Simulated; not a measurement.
# Charge state +1 of O_i (4-fold void) in ThSiO4 (I4_1/amd)

Aim: the structure, spin and electronic states of O_i (4-fold void) in ThSiO4 (I4_1/amd) with charge +1. The model is a cell of 48 host atoms with 1 O put in.

Calculated with an electronic-structure code; plane-wave PAW DFT, PBEsol; relaxation and single points of a defect supercell at fixed charge in a uniform background.

**1. Set-up**

The cell holds 49 atoms: 8 Th, 8 Si and 33 O. Its edges and angles: a = 9.515 Å, b = 9.515 Å, c = 10.083 Å, α = 58.0°, β = 58.0°, γ = 64.0°. It derives from ThSiO4 (space group I4_1/amd). Nearest the centre at fractional (0.750, 0.750, 0.516): O49 at 0.00 Å, O24 at 2.01 Å, O43 at 2.01 Å, O32 at 2.01 Å, O35 at 2.01 Å, Si12 at 2.36 Å, Th4 at 2.68 Å, O18 at 2.90 Å. The cell carries charge +1.

Known beforehand: the electronic dielectric constant, (3.70, 3.70, 3.93), and the static one, (13.47, 13.47, 11.97), computed on the host (DFPT, PBEsol).

The cell's shortest repeat is 9.5 Å.

The total moment is held at 1 μB.

**2. Relaxation, PBEsol**

Random displacements of about 0.05 Å break the site symmetry at the start, so that the relaxation can reach a distorted minimum if there is one. Forces are taken at one point at (¼, ¼, ¼). The cell holds 1 electron fewer than the neutral one, with a uniform background that keeps it neutral on the whole. The electron count is odd, so at least one spin is unpaired; this run locks the moment at 1 μB.

qp1_M1.relax/input.yaml reads:

```yaml
crystal:
  lattice:
    - [0.0, 7.12975487, 6.30160584]
    - [7.12975487, 0.0, 6.30160584]
    - [7.12975487, 7.12975487, 0.0]
  atoms:
    - { symbol: Th, position: [0.0, 0.0, 0.5] }
    - { symbol: Th, position: [0.25, 0.25, 0.75] }
    - { symbol: Th, position: [0.5, 0.5, 0.0] }
    - { symbol: Th, position: [0.75, 0.75, 0.25] }
    - { symbol: Th, position: [0.125, 0.625, 0.375] }
    - { symbol: Th, position: [0.375, 0.875, 0.625] }
    - { symbol: Th, position: [0.625, 0.125, 0.875] }
    - { symbol: Th, position: [0.875, 0.375, 0.125] }
    - { symbol: Si, position: [0.0, 0.0, 0.0] }
    - { symbol: Si, position: [0.25, 0.25, 0.25] }
    - { symbol: Si, position: [0.5, 0.5, 0.5] }
    - { symbol: Si, position: [0.75, 0.75, 0.75] }
    - { symbol: Si, position: [0.125, 0.625, 0.875] }
    - { symbol: Si, position: [0.375, 0.875, 0.125] }
    - { symbol: Si, position: [0.625, 0.125, 0.375] }
    - { symbol: Si, position: [0.875, 0.375, 0.625] }
    - { symbol: O, position: [0.24484005, 0.42207044, 0.25515995] }
    - { symbol: O, position: [0.49484005, 0.67207044, 0.50515995] }
    - { symbol: O, position: [0.74484005, 0.92207044, 0.75515995] }
    - { symbol: O, position: [0.99484005, 0.17207044, 0.00515995] }
    - { symbol: O, position: [0.11984005, 0.79707044, 0.70292956] }
    - { symbol: O, position: [0.36984005, 0.04707044, 0.95292956] }
    - { symbol: O, position: [0.61984005, 0.29707044, 0.20292956] }
    - { symbol: O, position: [0.86984005, 0.54707044, 0.45292956] }
    - { symbol: O, position: [0.04707044, 0.36984005, 0.63015995] }
    - { symbol: O, position: [0.29707044, 0.61984005, 0.88015995] }
    - { symbol: O, position: [0.54707044, 0.86984005, 0.13015995] }
    - { symbol: O, position: [0.79707044, 0.11984005, 0.38015995] }
    - { symbol: O, position: [0.17207044, 0.99484005, 0.82792956] }
    - { symbol: O, position: [0.42207044, 0.24484005, 0.07792956] }
    - { symbol: O, position: [0.67207044, 0.49484005, 0.32792956] }
    - { symbol: O, position: [0.92207044, 0.74484005, 0.57792956] }
    - { symbol: O, position: [0.07792956, 0.25515995, 0.24484005] }
    - { symbol: O, position: [0.32792956, 0.50515995, 0.49484005] }
    - { symbol: O, position: [0.57792956, 0.75515995, 0.74484005] }
    - { symbol: O, position: [0.82792956, 0.00515995, 0.99484005] }
    - { symbol: O, position: [0.20292956, 0.88015995, 0.29707044] }
    - { symbol: O, position: [0.45292956, 0.13015995, 0.54707044] }
    - { symbol: O, position: [0.70292956, 0.38015995, 0.79707044] }
    - { symbol: O, position: [0.95292956, 0.63015995, 0.04707044] }
    - { symbol: O, position: [0.13015995, 0.45292956, 0.86984005] }
    - { symbol: O, position: [0.38015995, 0.70292956, 0.11984005] }
    - { symbol: O, position: [0.63015995, 0.95292956, 0.36984005] }
    - { symbol: O, position: [0.88015995, 0.20292956, 0.61984005] }
    - { symbol: O, position: [0.00515995, 0.82792956, 0.17207044] }
    - { symbol: O, position: [0.25515995, 0.07792956, 0.42207044] }
    - { symbol: O, position: [0.50515995, 0.32792956, 0.67207044] }
    - { symbol: O, position: [0.75515995, 0.57792956, 0.92207044] }
  supercell: [1, 1, 1]
  defects: [{ interstitial: { symbol: O, position: [0.75, 0.75, 0.515796] } }]
total_charge: 1
basis:
  ecutwfc: 420
  xc_grid: 2
hamiltonian:
  xc: pbesol
kpoints:
  mp_grid: { grid: [1, 1, 1], shift: [0.25, 0.25, 0.25] }
magnetization:
  spin_polarized: true
  initial_magnetization: 1
  spin_locking: { lock_magnetization: hard }
scf:
  occupations: { method: fixed }
  max_iter: 100
output:
  forces: true
  charged_corrections: { epsilon: [3.7, 3.7, 3.93], static_epsilon: [13.47, 13.47, 11.97] }
relax:
  f_tol: 0.02
  max_steps: 80
  random_displacement: { amplitude: 0.05, seed: 1698 }
checkpoint:
  write: "../qp1_M1.relax.run"
  compress: false
  write_wavefunctions: true
  write_every: 100000
```

Started as:

```
> dft run input.yaml --threads 4 --pin off --max-ram 7536MiB --backend cpu --events-out ev --progress --plain --runs-dir out
```

Numbers of over 12 decimals in the logs are rounded to 6 here.

What it wrote:

```text
[... repeated set-up lines and file paths are left out, and long positions are rounded to six places ...]
Engine: dft, aarch64-unknown-linux-gnu
Pseudopotentials: kind: paw
Pseudopotential: Th, paw, valence charge 12, recommended cutoff 420 eV (normal), Th.paw
Pseudopotential: Si, paw, valence charge 4, recommended cutoff 420 eV (normal), Si.paw
Pseudopotential: O, paw, valence charge 6, recommended cutoff 420 eV (normal), O.paw
Functional definition: PBEsol
  exchange = pbesol_x
  correlation = pbesol_c
Crystal: 49 atoms, lattice volume = 640.664 Å³
Basis set: ecut = 420 eV, 12505 PW (Γ), exchange–correlation on 128×128×144 points (8 copies of the dense FFT grid, shifted against one another)
Bands: 212, of which v1, the nominal top of the filled ones, is band 163 counted from 1 (162 counted from 0)
Symmetry: 1 space group operations
k-points: 1
Non-local potential: Th, projectors of the file, l = 0: 3, l = 1: 2, l = 2: 2, l = 3: 3
Non-local potential: Si, projectors of the file, l = 0: 2, l = 1: 2, l = 2: 2
Non-local potential: O, projectors of the file, l = 0: 2, l = 1: 2, l = 2: 1
PAW form: soft (Blöchl's): semilocal exchange-correlation on the pseudo side does not see the compensation charge
PAW frozen core: Th, regenerated for the run's functional, and the local potential with it (the file was generated under x = pbe(κ = 0.804, μ = 0.219515), c = pbe(β = 0.066725))
PAW frozen core: Si, regenerated for the run's functional, and the local potential with it (the file was generated under x = pbe(κ = 0.804, μ = 0.219515), c = pbe(β = 0.066725))
PAW frozen core: O, regenerated for the run's functional, and the local potential with it (the file was generated under x = pbe(κ = 0.804, μ = 0.219515), c = pbe(β = 0.066725))
PAW one-centre angular grid: Th, 590 points (default); XC on 64 Gauss nodes
PAW one-centre angular grid: Si, 110 points (default); XC on 64 Gauss nodes
PAW one-centre angular grid: O, 110 points (default); XC on 64 Gauss nodes
Initial density: superposition of atomic densities (chi_scale 0.1, normalization cell, long waves kept (reshape's long-wave potential 0.12 eV rms))
Starting moments: Σ|m| = 1 μB on 49 of 49 sites
Initial wavefunctions: pseudopotential atomic-orbital guess
Functional: x = pbesol(κ = 0.804, μ = 0.123457), c = pbesol(β = 0.046)
SCF iter   1: F=—  HF=-128031.170307 eV  |F-HF|=—  |Δ(HF+E_count)|=         —  Δρ=5.10e-2 (↑4.88e-2 ↓5.10e-2)  dr2=1.16e2  dr2_m=1.25e-1  M=1.000 μB ∫|m|=1.038 μB  β_m=0.30  ethr=3.10e-3  ⟨swp⟩=3.0  Hψ=1374  notcnv=0  defer=76
preconditioner: auto → Resta (q_TF=auto, 2.437 Å⁻¹)  ε∞=5.7  [insulator: Δε(μ)=0.043 eV  Ē_g=11.948 eV  n_scr=160 (ndim 8)  ℏωp=25.8 eV  f_vac=0.000  ε∞_Penn≈5.7]
spin=Collinear: Resta preconditioning applied to the charge; magnetization (m = ρ↑ − ρ↓) channel mixes plain (no charge-response kernel on spin).
SCF iter   2: F=—  HF=-128017.908426 eV  |F-HF|=—  |Δ(HF+E_count)|=    1.33e1  Δρ=3.14e-2 (↑3.14e-2 ↓2.90e-2)  dr2=2.80e1  dr2_m=3.11e-1  M=1.000 μB ∫|m|=1.043 μB  β_m=0.34  ethr=3.10e-3  ⟨swp⟩=4.0  Hψ=777  notcnv=0  defer=89
SCF iter   3: F=—  HF=-128013.678383 eV  |F-HF|=—  |Δ(HF+E_count)|=    4.23e0  Δρ=2.08e-2 (↑1.93e-2 ↓2.08e-2)  dr2=1.18e1  dr2_m=3.41e-1  M=1.000 μB ∫|m|=1.051 μB  β_m=0.50  ethr=3.10e-3  ⟨swp⟩=3.0  Hψ=697  notcnv=0  defer=93
SCF iter   4: F=—  HF=-128011.272194 eV  |F-HF|=—  |Δ(HF+E_count)|=    2.41e0  Δρ=1.09e-2 (↑8.41e-3 ↓1.09e-2)  dr2=2.34e0  dr2_m=5.07e-2  M=1.000 μB ∫|m|=1.075 μB  β_m=0.48  ethr=3.10e-3  ⟨swp⟩=3.0  Hψ=708  notcnv=0  defer=95
SCF iter   5: F=—  HF=-128010.978102 eV  |F-HF|=—  |Δ(HF+E_count)|=   2.94e-1  Δρ=7.19e-3 (↑7.19e-3 ↓5.86e-3)  dr2=7.11e-1  dr2_m=2.35e-2  M=1.000 μB ∫|m|=1.124 μB  β_m=0.51  ethr=7.20e-4  ⟨swp⟩=4.0  Hψ=548  notcnv=0  defer=95
SCF iter   6: F=—  HF=-128010.991409 eV  |F-HF|=—  |Δ(HF+E_count)|=   1.33e-2  Δρ=6.74e-3 (↑5.78e-3 ↓6.74e-3)  dr2=6.36e-1  dr2_m=1.25e-2  M=1.000 μB ∫|m|=1.110 μB  β_m=0.46  ethr=2.19e-4  ⟨swp⟩=3.0  Hψ=693  notcnv=0  defer=95
SCF iter   7: F=—  HF=-128010.957153 eV  |F-HF|=—  |Δ(HF+E_count)|=   3.43e-2  Δρ=3.74e-3 (↑3.74e-3 ↓1.98e-3)  dr2=8.82e-2  dr2_m=3.33e-2  M=1.000 μB ∫|m|=1.235 μB  β_m=0.51  ethr=1.96e-4  ⟨swp⟩=2.0  Hψ=469  notcnv=0  defer=95
SCF iter   8: F=—  HF=-128010.992784 eV  |F-HF|=—  |Δ(HF+E_count)|=   3.56e-2  Δρ=4.16e-3 (↑4.16e-3 ↓2.98e-3)  dr2=3.28e-2  dr2_m=6.60e-2  M=1.000 μB ∫|m|=1.455 μB  β_m=0.76  ethr=2.71e-5  ⟨swp⟩=3.5  Hψ=656  notcnv=0  defer=95
SCF iter   9: F=—  HF=-128011.057641 eV  |F-HF|=—  |Δ(HF+E_count)|=   6.49e-2  Δρ=5.65e-3 (↑5.65e-3 ↓2.67e-3)  dr2=9.74e-2  dr2_m=7.85e-2  M=1.000 μB ∫|m|=1.756 μB  β_m=0.36  ethr=1.01e-5  ⟨swp⟩=3.0  Hψ=706  notcnv=0  defer=95
SCF iter  10: F=-128011.071593 eV  HF=-128011.091123 eV  |F-HF|=1.95e-2  |Δ(HF+E_count)|=   3.35e-2  Δρ=2.46e-3 (↑2.46e-3 ↓9.74e-4)  dr2=3.04e-2  dr2_m=8.82e-3  M=1.000 μB ∫|m|=1.873 μB  β_m=0.67  ethr=1.01e-5  ⟨swp⟩=3.5  Hψ=710  notcnv=0  defer=95
SCF iter  11: F=-128011.077738 eV  HF=-128011.091805 eV  |F-HF|=1.41e-2  |Δ(HF+E_count)|=   6.81e-4  Δρ=1.24e-3 (↑1.10e-3 ↓1.24e-3)  dr2=1.81e-2  dr2_m=2.02e-3  M=1.000 μB ∫|m|=1.910 μB  β_m=0.64  ethr=9.34e-6  ⟨swp⟩=3.0  Hψ=656  notcnv=0  defer=95
SCF iter  12: F=-128011.086136 eV  HF=-128011.089533 eV  |F-HF|=3.40e-3  |Δ(HF+E_count)|=   2.27e-3  Δρ=1.23e-3 (↑1.23e-3 ↓5.00e-4)  dr2=6.15e-3  dr2_m=3.06e-3  M=1.000 μB ∫|m|=1.874 μB  β_m=0.82  ethr=5.58e-6  ⟨swp⟩=2.0  Hψ=652  notcnv=0  defer=95
SCF iter  13: F=-128011.090173 eV  HF=-128011.091310 eV  |F-HF|=1.14e-3  |Δ(HF+E_count)|=   1.78e-3  Δρ=5.13e-4 (↑4.43e-4 ↓5.13e-4)  dr2=1.83e-3  dr2_m=7.64e-4  M=1.000 μB ∫|m|=1.905 μB  β_m=0.88  ethr=1.89e-6  ⟨swp⟩=2.5  Hψ=747  notcnv=0  defer=95
SCF iter  14: F=-128011.089945 eV  HF=-128011.091638 eV  |F-HF|=1.69e-3  |Δ(HF+E_count)|=   3.28e-4  Δρ=7.47e-4 (↑7.47e-4 ↓4.28e-4)  dr2=2.72e-3  dr2_m=1.35e-3  M=1.000 μB ∫|m|=1.907 μB  β_m=0.84  ethr=5.63e-7  ⟨swp⟩=3.0  Hψ=705  notcnv=0  defer=95
SCF iter  15: F=-128011.091686 eV  HF=-128011.091912 eV  |F-HF|=2.26e-4  |Δ(HF+E_count)|=   2.74e-4  Δρ=2.54e-4 (↑2.54e-4 ↓1.95e-4)  dr2=3.79e-4  dr2_m=1.92e-4  M=1.000 μB ∫|m|=1.902 μB  β_m=0.92  ethr=5.63e-7  ⟨swp⟩=2.0  Hψ=652  notcnv=0  defer=95
SCF iter  16: F=-128011.091950 eV  HF=-128011.091970 eV  |F-HF|=2.08e-5  |Δ(HF+E_count)|=   5.86e-5  Δρ=1.24e-4 (↑1.24e-4 ↓1.09e-4)  dr2=6.43e-5  dr2_m=5.84e-5  M=1.000 μB ∫|m|=1.904 μB  β_m=0.96  ethr=1.16e-7  ⟨swp⟩=2.5  Hψ=653  notcnv=0  defer=95
[...]
relax step   6: F+E_penalty+E_count = -128014.76568004 eV  Δ(F+E_penalty+E_count) = -2.711e-1 eV  max|allowed force component| = 4.531e-1 eV/Å  Δτ_max = 0.2000 Å  (8 SCF iters, dr2 threshold 1.00e-4 eV, accepted)
relax step   7: F+E_penalty+E_count = -128014.80106763 eV  Δ(F+E_penalty+E_count) = -3.539e-2 eV  max|allowed force component| = 1.640e-1 eV/Å  Δτ_max = 0.0657 Å  (7 SCF iters, dr2 threshold 1.28e-5 eV, accepted)
relax step   8: F+E_penalty+E_count = -128014.80855582 eV  Δ(F+E_penalty+E_count) = -7.488e-3 eV  max|allowed force component| = 1.118e-1 eV/Å  Δτ_max = 0.0493 Å  (8 SCF iters, dr2 threshold 1.68e-6 eV, accepted)
relax step   9: F+E_penalty+E_count = -128014.81144187 eV  Δ(F+E_penalty+E_count) = -2.886e-3 eV  max|allowed force component| = 2.848e-2 eV/Å  Δτ_max = 0.0199 Å  (8 SCF iters, dr2 threshold 1.64e-6 eV, accepted)
SCF iter   1: F=—  HF=-128014.811145 eV  |F-HF|=—  |Δ(HF+E_count)|=         —  Δρ=2.93e-4 (↑2.00e-4 ↓2.93e-4)  dr2=5.49e-4  dr2_m=7.29e-5  M=1.000 μB ∫|m|=1.100 μB  β_m=0.30  ethr=3.71e-6  ⟨swp⟩=4.0  Hψ=851  notcnv=0  defer=95
SCF iter   2: F=—  HF=-128014.811096 eV  |F-HF|=—  |Δ(HF+E_count)|=   4.90e-5  Δρ=1.99e-4 (↑1.40e-4 ↓1.99e-4)  dr2=2.32e-4  dr2_m=3.73e-5  M=1.000 μB ∫|m|=1.100 μB  β_m=0.57  ethr=1.69e-7  ⟨swp⟩=1.5  Hψ=444  notcnv=0  defer=88
SCF iter   3: F=—  HF=-128014.811071 eV  |F-HF|=—  |Δ(HF+E_count)|=   2.49e-5  Δρ=5.98e-5 (↑3.96e-5 ↓5.98e-5)  dr2=4.08e-5  dr2_m=3.03e-6  M=1.000 μB ∫|m|=1.100 μB  β_m=0.53  ethr=7.13e-8  ⟨swp⟩=2.0  Hψ=649  notcnv=0  defer=84
SCF iter   4: F=—  HF=-128014.811817 eV  |F-HF|=—  |Δ(HF+E_count)|=   7.47e-4  Δρ=1.22e-5 (↑1.22e-5 ↓1.19e-5)  dr2=2.45e-6  dr2_m=1.56e-7  M=1.000 μB ∫|m|=1.100 μB  β_m=0.61  ethr=1.25e-8  ⟨swp⟩=2.0  Hψ=651  notcnv=0  defer=83
SCF iter   5: F=—  HF=-128014.811817 eV  |F-HF|=—  |Δ(HF+E_count)|=   3.09e-8  Δρ=5.96e-6 (↑5.49e-6 ↓5.96e-6)  dr2=6.75e-7  dr2_m=1.30e-8  M=1.000 μB ∫|m|=1.100 μB  β_m=0.61  ethr=7.53e-10  ⟨swp⟩=2.0  Hψ=651  notcnv=0  defer=83
iter 6 did not close the SCF: its close was put off for a magnetic moment that had not settled (scf_convergence_deferred on its scf_iter line)
SCF iter   6: F=-128014.811817 eV  HF=-128014.811817 eV  |F-HF|=1.91e-9  |Δ(HF+E_count)|=   5.60e-9  Δρ=1.96e-6 (↑1.47e-6 ↓1.96e-6)  dr2=6.81e-8  dr2_m=2.23e-9  M=1.000 μB ∫|m|=1.100 μB  β_m=0.70  ethr=3.08e-11  ⟨swp⟩=2.0  Hψ=1384  notcnv=0
SCF iter   7: F=-128014.811817 eV  HF=-128014.811817 eV  |F-HF|=1.92e-8  |Δ(HF+E_count)|=   2.18e-8  Δρ=1.50e-6 (↑1.06e-6 ↓1.50e-6)  dr2=3.54e-8  dr2_m=1.17e-9  M=1.000 μB ∫|m|=1.100 μB  ethr=2.10e-11  ⟨swp⟩=2.0  Hψ=1085  notcnv=0
SCF 10 converged in 7 iterations: F = -128014.811817 eV  dr2 = 3.54e-8
relax step  10: F+E_penalty+E_count = -128014.81181731 eV  Δ(F+E_penalty+E_count) = -3.754e-4 eV  max|allowed force component| = 1.159e-2 eV/Å  Δτ_max = 0.0043 Å  (7 SCF iters, accepted)
NSCF: frozen V_eff on 1 k-points
the band table was solved once a step of the walk had ended and its energy, with any forces and stress, was formed, with the checks that follow a solve (2112 applications of the Hamiltonian). They found nothing against the state; [...]
SCF converged after 7 iterations
Stability checked in part: among states of this total moment the steps that led to this state did not find it unstable. No probe was made; neither looks for a lower state of another moment (fixed_total_moment; see scf.lower_state_search)
Magnetization: 1.0000 μB (163.0000 up, 162.0000 down)
Absolute magnetization: 1.1030 μB (∫|ρ↑−ρ↓|, with the PAW one-centre terms)
Spin contamination: 0.0021 ħ² per cell (⟨S²⟩ above its minimum at these occupations)
Per-site moments (μB) at R_I (Å): [(0.000595817, 0.966863), (0.000425025, 0.960514), (0.00207517, 0.961604), [... 46 left out ...]
Free energy (F): -128014.811817 eV
Harris-Foulkes:  -128014.811817 eV  (|F-HF|=1.92e-8)
Internal energy: -128014.811817 eV  (E = F + TS)
E sigma→0 (E₀):  -128014.811817 eV
Fermi energy:    7.672940 (↑ 7.661581, ↓ 7.672940) eV
--- Per-component energies (eV) ---
  E_band       = -375.630777
  E_kinetic    = 8001.022176
  E_local      = -15736.089216  (includes V_loc(G=0)·N_el)
  E_nonlocal   = 3052.320602
  E_hartree    = 5403.068326
  E_xc         = -5957.165534
  E_vxc        = -4916.060818  (∫ρ·V_xc dr)
  E_paw        = -104012.149580  (= ΣΔE_a)
  E_vpaw       = -1583.041212  (= ΣTr[D̂ρ^β])
  E_aug_tail   = 0.081198  (compensation charges beyond the density's cutoff)
  E_ewald      = -18768.415404
  E_core_change = 2.515615  (= ΣΔE_core)
  E_smearing   = -0.000000  (= −TS)
  E_closure    = 0.000000  (closes the sum)
  E_deformation_potential = 17.713226  (in the stress; not in F)
  Σ components = -128014.811817   (vs F -128014.811817, Δ=0.00e0)
--- Forces (eV/Å), atoms counted from 1 ---
  atom   1  Th    -0.00228136    -0.00328845     0.00244816
  atom   2  Th     0.00035797     0.00264226     0.00226148
  [... 1 atom left out ...]
  atom   4  Th     0.00183940     0.00084029    -0.01045893
  [... 7 atoms left out ...]
  atom  12  Si     0.00368883    -0.00590996     0.00247021
  [... 3 atoms left out ...]
  atom  16  Si    -0.00875786     0.00035670    -0.00444938
  [... 1 atom left out ...]
  atom  18  O     -0.00136028    -0.00225182    -0.00189168
  [... 5 atoms left out ...]
  atom  24  O      0.00245270    -0.00317111    -0.00128701
  [... 7 atoms left out ...]
  atom  32  O     -0.00020259     0.00157395    -0.00068154
  [... 2 atoms left out ...]
  atom  35  O     -0.00328430    -0.00270038    -0.00245792
  [... 7 atoms left out ...]
  atom  43  O     -0.00506728    -0.00405340    -0.00034004
  [... 1 atom left out ...]
  atom  45  O     -0.00145701    -0.00399965     0.00610947
  [... 3 atoms left out ...]
  atom  49  O      0.00500453    -0.00406037     0.00042184
  max |Σ_I F_I| component: 2.08e-4 eV/Å
--- Charged-cell corrections in eV (Makov–Payne, q = +1.000 e, ε = [13.470, 13.470, 11.970]) ---
  F (periodic)     = -128014.811817  (uncorrected; the corrections below are reported, never added to it)
  E_corr1          = +0.186262  (monopole, q²α_M/2ε̄L, of the cell on which ε is isotropic)
  F Makov-Payne    = -128014.625556  (F + E_corr1; no measured alignment; for a localised charge, not one spread in a band: unchecked)
  no potential alignment in this run, which stands beside a crystal: run the host's input off dft write-host-input, and read the two finished runs by dft place-levels (neither reads a slab, a wire or a sheet, whose cell leaves a vacuum)
--- Band table (eV) ---
  k-point 0 ↑: bands = ["-28.8565", "-28.6673", "-28.6272", "-28.5830", [... 204 left out ...] "13.9793", "13.9898", "13.9980", "14.0171"]
  k-point 0 ↓: bands = ["-28.8571", "-28.6675", "-28.6294", "-28.5827", [... 204 left out ...] "13.9819", "13.9913", "14.0000", "14.0190"]
--- Relaxed structure (10 steps of the walk, 10 accepted, 0 SCFs on fresh bases) ---
  F+E_penalty+E_count = -128014.81181731 eV   max|allowed force component| = 1.159e-2 eV/Å
  atoms:
    - { symbol: Th, position: [0.002787, -0.003904, 0.501258] }
    - { symbol: Th, position: [0.247686, 0.247323, 0.754472] }
    [... 1 atom left out ...]
    - { symbol: Th, position: [0.754635, 0.736428, 0.247080] }
    [... 7 atoms left out ...]
    - { symbol: Si, position: [0.752433, 0.746827, 0.752972] }
    [... 3 atoms left out ...]
    - { symbol: Si, position: [0.877774, 0.368454, 0.626428] }
    [... 1 atom left out ...]
    - { symbol: O, position: [0.493060, 0.672157, 0.504206] }
    [... 5 atoms left out ...]
    - { symbol: O, position: [0.877178, 0.534989, 0.449862] }
    [... 7 atoms left out ...]
    - { symbol: O, position: [0.924592, 0.739276, 0.582118] }
    [... 2 atoms left out ...]
    - { symbol: O, position: [0.577067, 0.752822, 0.750598] }
    [... 7 atoms left out ...]
    - { symbol: O, position: [0.634116, 0.994494, 0.328714] }
    [... 1 atom left out ...]
    - { symbol: O, position: [0.004757, 0.822252, 0.172990] }
    [... 3 atoms left out ...]
    - { symbol: O, position: [0.704518, 0.852370, 0.440480] }
```

Wall time 2.2 min (4 threads of Arm Neoverse V2, shared host); peak memory 1.9 GiB.

The steps of the relaxation:

| step | energy less that of the first step (eV) | largest force component (eV/Å) |
| --- | --- | --- |
| 1 | 0.0000 | 4.0909 |
| 2 | -1.1750 | 2.3444 |
| 3 | -2.1345 | 2.5357 |
| 4 | -3.0129 | 2.2073 |
| 5 | -3.4026 | 2.2046 |
| 6 | -3.6736 | 0.4531 |
| 7 | -3.7090 | 0.1640 |
| 8 | -3.7165 | 0.1118 |
| 9 | -3.7194 | 0.0285 |
| 10 | -3.7198 | 0.0116 |

The atoms that moved most (Å, from the sites as typed, ahead of the random displacement, the mean shift of all atoms taken out):

| atom | dx | dy | dz | length |
| --- | --- | --- | --- | --- |
| O49 | 0.197 | -0.857 | 0.360 | 0.950 |
| O43 | 0.007 | -0.261 | 0.288 | 0.389 |
| Si15 | 0.245 | -0.017 | 0.126 | 0.276 |
| O23 | 0.200 | -0.010 | 0.069 | 0.212 |
| Th4 | -0.114 | 0.017 | -0.055 | 0.127 |
| O24 | -0.104 | 0.035 | -0.028 | 0.113 |
| Th6 | 0.018 | 0.025 | -0.081 | 0.087 |
| O28 | 0.079 | 0.010 | 0.021 | 0.083 |

The largest force component ends at 0.0116 eV/Å, within the tolerance of 0.02 eV/Å. The energy fell by 3.72 eV, counted from the randomly displaced start.

Neighbours of O49 at the end:

| atom | distance (Å) |
| --- | --- |
| O43 | 1.392 |
| Si15 | 2.422 |
| O35 | 2.449 |
| Th4 | 2.466 |
| O32 | 2.673 |
| Th6 | 2.705 |
| O24 | 2.709 |
| O45 | 2.730 |
| O28 | 2.775 |

Among the atoms that came to bonding distance: O43–O49 1.39 Å (from 2.01).

(Part 1 of 2 ends here.)

[Logs are printed without paths, hosts, clocks, repeated set-up lines and the standing remarks that a program may print on its own settings, such as how far it seeks lower states.]

[Hosts, paths, dates, database ids (printed as entryN), source tags and the programs' standing remarks are cut or masked in the printed files.]

[A defect's name tells the site on which it was built; relaxed atoms can leave that site.]

[For some hosts the program warned that the k-mesh of the response run may be too coarse for force constants and the static dielectric constant; such warnings are not shown here.]
